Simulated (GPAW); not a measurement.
**Se K-edge XANES of MgSe (P6_3mc)**

How does the Se K edge of MgSe (P6_3mc) move when the bonds are compressed or stretched?

Main program and level: GPAW 26.7.0; X-ray absorption from dipole matrix elements to empty bands, plane-wave PAW LDA.

### 1. Starting point

It takes space group P6_3mc (No. 186, hexagonal). The conventional cell has a = 4.221 Å, b = 4.221 Å, c = 6.817 Å, α = 90.00°, β = 90.00°, γ = 120.00°. Nearest to Se lie 4 Mg at 2.57 to 2.58 Å. Nearest to Mg lie 4 Se at 2.57 to 2.58 Å. Farther neighbours and most contacts between anions are not listed.

### 2. The field without a hole

A plain self-consistent run shows whether there is a gap, which decides the set-up of the core-hole run.

Input file scf.py:

```python
import numpy as np
from ase import Atoms
from ase.parallel import parprint, paropen
from gpaw import GPAW, PW, FermiDirac, Mixer, MixerDif, setup_paths
from gpaw.test import gen
setup_paths.insert(0, '.')
gen('Se', name='nch1s', xcname='LDA', corehole=(1, 0, 0), write_xml=True)
from gpaw.mpi import world
world.barrier()

atoms = Atoms('Se2Mg2',
    cell=[[4.22146721, 0, 0],
     [-2.11073361, 3.65589785, 0],
     [0, 0, 6.81671783]],
    scaled_positions=[[0.33333333, 0.66666667, 0.37668776],
     [0.66666667, 0.33333333, 0.87668776],
     [0.33333333, 0.66666667, 0.99831224],
     [0.66666667, 0.33333333, 0.49831224]],
    pbc=True)
atoms.calc = calc = GPAW(legacy_gpaw=True, mode=PW(430), xc='LDA', setups={0: 'nch1s'},
    kpts={'size': (7, 7, 4), 'gamma': True}, occupations=FermiDirac(0.05),
    charge=0, mixer=Mixer(0.1, 5, 50), maxiter=150,
    convergence={'density': 0.0001}, txt='scf.txt')
energy = atoms.get_potential_energy() + calc.get_reference_energy()
ef = calc.get_fermi_level()
out = dict(energy=energy, fermi=ef, forces=atoms.get_forces().tolist())
parprint(f'all-electron energy {energy:.4f} eV, Fermi level {ef:.4f} eV')
ev = np.array([[calc.get_eigenvalues(k, s) for k in range(len(calc.get_ibz_k_points()))] for s in range(calc.get_number_of_spins())])
out['homo'], out['lumo'], out['counts'] = ev[ev < ef].max(), ev[ev > ef].min(), sorted(set((ev < ef).sum((0, 2)).tolist()))
out['filled'] = (ev[:, 0] < ef).sum(1).tolist()
import json
with paropen('out.json', 'w') as f:
    json.dump(out, f)
```

Run with:

```sh
> OMP_NUM_THREADS=1 mpirun -n 2 gpaw python scf.py
```

Numbers of over 12 decimals in the logs are rounded to 6 here.

What it wrote:

```text
Input parameters:
  convergence: {density: 0.0001}
  kpts: {gamma: True,
         size: (7, 7, 4)}
  maxiter: 150
  mixer: {backend: pulay,
          beta: 0.1,
          method: separate,
          nmaxold: 5,
          weight: 50}
  mode: {ecut: 430.0,
         name: pw}
  occupations: {fixmagmom: False,
                name: fermi-dirac,
                width: 0.05}
  setups: {0: nch1s}

Initialize ...

[... PAW data sets ...]

Reference energy: -142888.807309  # eV

Spin-paired calculation

[... convergence settings ...]
Symmetries present (total): 1
  [... symmetry matrices ...]

196 k-points: 7 x 7 x 4 Monkhorst-Pack grid + [0.000000,0.000000,1/8]
99 k-points in the irreducible part of the Brillouin zone
       k-points in crystal coordinates                weights
   0:     0.00000000    0.00000000    0.00000000          1/196
   1:     0.00000000    0.00000000    0.25000000          2/196
   2:     0.00000000    0.00000000    0.50000000          1/196
   3:     0.00000000    0.14285714   -0.25000000          2/196
   4:     0.00000000    0.14285714    0.00000000          2/196
   5:     0.00000000    0.14285714    0.25000000          2/196
   6:     0.00000000    0.14285714    0.50000000          2/196
   7:     0.00000000    0.28571429   -0.25000000          2/196
   8:     0.00000000    0.28571429    0.00000000          2/196
   9:     0.00000000    0.28571429    0.25000000          2/196
          ...
  98:     0.42857143    0.42857143    0.50000000          2/196

Wave functions: Plane wave expansion
  Cutoff energy: 430.000 eV
  Number of coefficients (min, max): 2112, 2144
  Pulay-stress correction: 0.000000 eV/Ang^3 (de/decut=0.000000)
  Using FFTW library
  Wavefunction extrapolation:
    Improved wavefunction reuse through dual PAW basis

Occupation numbers: Fermi-Dirac:
  width: 0.0500  # eV

Eigensolver
   Davidson(niter=2)

Densities:
  Coarse grid: 21*21*35 grid
  Fine grid: 42*42*70 grid
  Total Charge: 0.000000

Density mixing:
  Method: separate
  Backend: pulay
  Linear mixing parameter: 0.1
  old densities: 5
  Width of damping distribution: 1.1
  Damping of long wavelength oscillations: 50

[... Hamiltonian set-up ...]
Number of atoms: 4
Number of atomic orbitals: 24
Number of bands in calculation: 24
Number of valence electrons: 32
Bands to converge: occupied

... initialized

Initializing position-dependent things.

Density initialized from atomic densities
Creating initial wave functions:
  24 bands from LCAO basis set

        Mg
            Se

            Mg
        Se

Atomic positions and initial magnetic moments

Positions:
   0 Se    -0.000000    2.437265    2.567774    ( 0.0000,  0.0000,  0.0000)
   1 Se     2.110734    1.218633    5.976133    ( 0.0000,  0.0000,  0.0000)
   2 Mg    -0.000000    2.437265    6.805213    ( 0.0000,  0.0000,  0.0000)
   3 Mg     2.110734    1.218633    3.396854    ( 0.0000,  0.0000,  0.0000)

Unit cell:
           periodic     x           y           z      points  spacing
  1. axis:    yes    4.221467    0.000000    0.000000    21     0.1741
  2. axis:    yes   -2.110734    3.655898    0.000000    21     0.1741
  3. axis:    yes    0.000000    0.000000    6.816718    35     0.1948

  Lengths:   4.221467   4.221467   6.816718
  Angles:   90.000000  90.000000 120.000000

Effective grid spacing dv^(1/3) = 0.1896

iter:   1   -17.604881
iter:   2   -17.385984   -1.10  -1.11
iter:   3   -16.995179   -1.23  -1.19
iter:   4   -16.993417   -2.14  -1.58
iter:   5   -16.989769c  -2.83  -1.76
iter:   6   -16.988918c  -3.43  -2.63
iter:   7   -16.989034c  -4.40  -3.07
iter:   8   -16.988777c  -4.81  -2.92
iter:   9   -16.988777c  -5.65  -3.79
iter:  10   -16.988781c  -6.03  -3.74
iter:  11   -16.988778c  -6.49  -3.88
iter:  12   -16.988778c  -6.93  -4.42c
iter:  13   -16.988778c  -7.30  -4.42c
iter:  14   -16.988778c  -7.54c -4.36c

Converged after 14 iterations.

Dipole moment: (0.000001, -0.000000, 4.129045) |e|*Ang

Energy contributions relative to reference atoms: (reference = -142888.807309)

Kinetic:        +18.927329
Potential:      -17.139474
External:        +0.000000
XC:             -18.541576
Entropy (-ST):   -0.000000
Local:           -0.235057
SIC:             +0.000000
--------------------------
Free energy:    -16.988778
Extrapolated:   -16.988778

Showing only first 2 kpts
 Kpt  Band  Eigenvalues  Occupancy
  0    14      1.74998    2.00000
  0    15      1.80960    2.00000
  0    16      4.21496    0.00000
  0    17      5.54118    0.00000

  1    14      1.68056    2.00000
  1    15      1.68056    2.00000
  1    16      5.01582    0.00000
  1    17      5.67497    0.00000

Fermi level: 2.78835

Gap: 2.405 eV
Transition (v -> c):
  (s=0, k=0, n=15, [0.00, 0.00, 0.00]) -> (s=0, k=0, n=16, [0.00, 0.00, 0.00])
No difference between direct/indirect transitions

Forces in eV/Ang:
  0 Se    0.00000   -0.00000    0.00909
  1 Se   -0.00000    0.00000    0.00874
  2 Mg   -0.00000    0.00000   -0.00771
  3 Mg    0.00000   -0.00000   -0.00760
Scalar-relativistic atomic LDA calculation for Se (Selenium, Z=34)
Core hole in 1s state (1s occupation: 2.0)
600 radial gridpoints.
|------------------------------------------------|
|------------------------------------------------|
[... the atom generator's iteration count ...]

Energy contributions:
-------------------------
Kinetic:    +2473.673807
XC:           -84.568572
Potential:  -4815.191637
-------------------------
Total:      -2426.086403

state      eigenvalue         ekin         rmax
-----------------------------------------------
1s^2.0 :  -458.454063   585.610500        0.029
2s^2.0 :   -58.944272   113.958427        0.165
2p^6.0 :   -51.926385   111.024402        0.132
3s^2.0 :    -7.811225    26.858720        0.503
3p^6.0 :    -5.612216    24.321149        0.500
3d^10.0:    -1.962010    19.216000        0.451
4s^2.0 :    -0.642093     3.714776        1.502
4p^4.0 :    -0.244602     2.288913        1.798
-----------------------------------------------
(units: Bohr and Hartree)

Generating PAW setup
Kinetic energy of the core from tauc = 2487.595922
Cutoffs:
rc(s)=1.600
rc(p)=1.900
rc(d)=1.600
rc(vbar)=1.440
rc(comp)=1.600
rc(nct)=1.900

Kinetic energy of the core states: 2457.088603
Charge: 0.0
Core electrons: 28.0
Valence electrons: 6.0
Pseudo-core charge: 1.089569
Shape function alpha=3.906
Pseudo-electron charge 7.390631
state    eigenvalue         norm
--------------------------------
4s(2) :    -0.642093     1.095786
*s    :     0.357907
4p(4) :    -0.244602     1.027373
*p    :     0.755398
*d    :     0.000000
--------------------------------

Diagonalizing with gridspacing h=0.050

state   all-electron     PAW
-------------------------------
4s:      -0.642093    -0.642657
4p:      -0.244602    -0.244988
*d:                    0.040490
*f:                    0.073581
-------------------------------
all-electron energy -142905.7961 eV, Fermi level 2.7884 eV
```

The job ended after 43 s (2 MPI ranks of Arm Neoverse V2, shared host; peak memory 0.24 GiB; 86 s of CPU time).

The mesh shows a gap of 2.41 eV, so the hole is first treated in a charged cell, without the excited electron.

### 3. Reference energy of the supercell

The photon energy needs a difference of total energies, so the cell and mesh of the coming hole run are first run without a hole.

scf.py, as its differences from that of step 2:

```diff
@@ -10,13 +10,21 @@
 
-atoms = Atoms('Se2Mg2',
-    cell=[[4.22146721, 0, 0],
-     [-2.11073361, 3.65589785, 0],
-     [0, 0, 6.81671783]],
-    scaled_positions=[[0.33333333, 0.66666667, 0.37668776],
-     [0.66666667, 0.33333333, 0.87668776],
-     [0.33333333, 0.66666667, 0.99831224],
-     [0.66666667, 0.33333333, 0.49831224]],
+atoms = Atoms('Se6Mg6',
+    cell=[[6.33220082, 3.65589785, 0],
+     [6.33220082, -3.65589785, 0],
+     [-4.22146721, 0, -6.81671783]],
+    scaled_positions=[[0.20777075, 0.54110408, 0.62331224],
+     [0.54110408, 0.87443741, 0.62331224],
+     [0.87443741, 0.20777075, 0.62331224],
+     [0.04110408, 0.70777075, 0.12331224],
+     [0.37443741, 0.04110408, 0.12331224],
+     [0.70777075, 0.37443741, 0.12331224],
+     [0.00056259, 0.33389592, 0.00168776],
+     [0.33389592, 0.66722925, 0.00168776],
+     [0.66722925, 0.00056259, 0.00168776],
+     [0.16722925, 0.83389592, 0.50168776],
+     [0.50056259, 0.16722925, 0.50168776],
+     [0.83389592, 0.50056259, 0.50168776]],
     pbc=True)
 atoms.calc = calc = GPAW(legacy_gpaw=True, mode=PW(430), xc='LDA', setups={0: 'nch1s'},
-    kpts={'size': (7, 7, 4), 'gamma': True}, occupations=FermiDirac(0.05),
+    kpts={'size': (2, 2, 2), 'gamma': True}, occupations=FermiDirac(0.02),
     charge=0, mixer=Mixer(0.1, 5, 50), maxiter=150,
```

What it wrote:

```text
Input parameters:
  convergence: {density: 0.0001}
  kpts: {gamma: True,
         size: (2, 2, 2)}
  maxiter: 150
  mixer: {backend: pulay,
          beta: 0.1,
          method: separate,
          nmaxold: 5,
          weight: 50}
  mode: {ecut: 430.0,
         name: pw}
  occupations: {fixmagmom: False,
                name: fermi-dirac,
                width: 0.02}
  setups: {0: nch1s}

Initialize ...

[...]
4s(2) :    -0.642093     1.095786
*s    :     0.357907
4p(4) :    -0.244602     1.027373
*p    :     0.755398
*d    :     0.000000
--------------------------------

Diagonalizing with gridspacing h=0.050

state   all-electron     PAW
-------------------------------
4s:      -0.642093    -0.642657
4p:      -0.244602    -0.244988
*d:                    0.040490
*f:                    0.073581
-------------------------------
all-electron energy -428717.3262 eV, Fermi level 2.4885 eV
[key lines of the parts left out:]
Converged after 17 iterations.
Dipole moment: (-7.569434, 0.000055, 12.379062) |e|*Ang
Free energy:    -50.904304
Fermi level: 2.48848
```

Elapsed: 43 s, on 2 MPI ranks; peak memory 0.3 GiB; 86 s of CPU time.

Reference energy: -428717.326 eV with the cores included.

(Continued in part 2 of 3.)

[Banner, clock and machine lines of the logs are left out without a mark of their own.]

[Logs are printed without paths, hosts, clocks, repeated set-up lines and the standing remarks that a program may print on its own settings, such as how far it seeks lower states.]

[Hosts, paths, dates, database ids (printed as entryN), source tags and the programs' standing remarks are cut or masked in the printed files.]

[Lists of maxima count a maximum above −3 eV only where it reaches 4 % of the highest in the window and stands out from its surroundings by 2 % of it (1.5 % where it reaches 55 %); shoulders and weaker maxima are passed over, and of the rest the first, up to two pre-edge ones and the few strongest are named.]
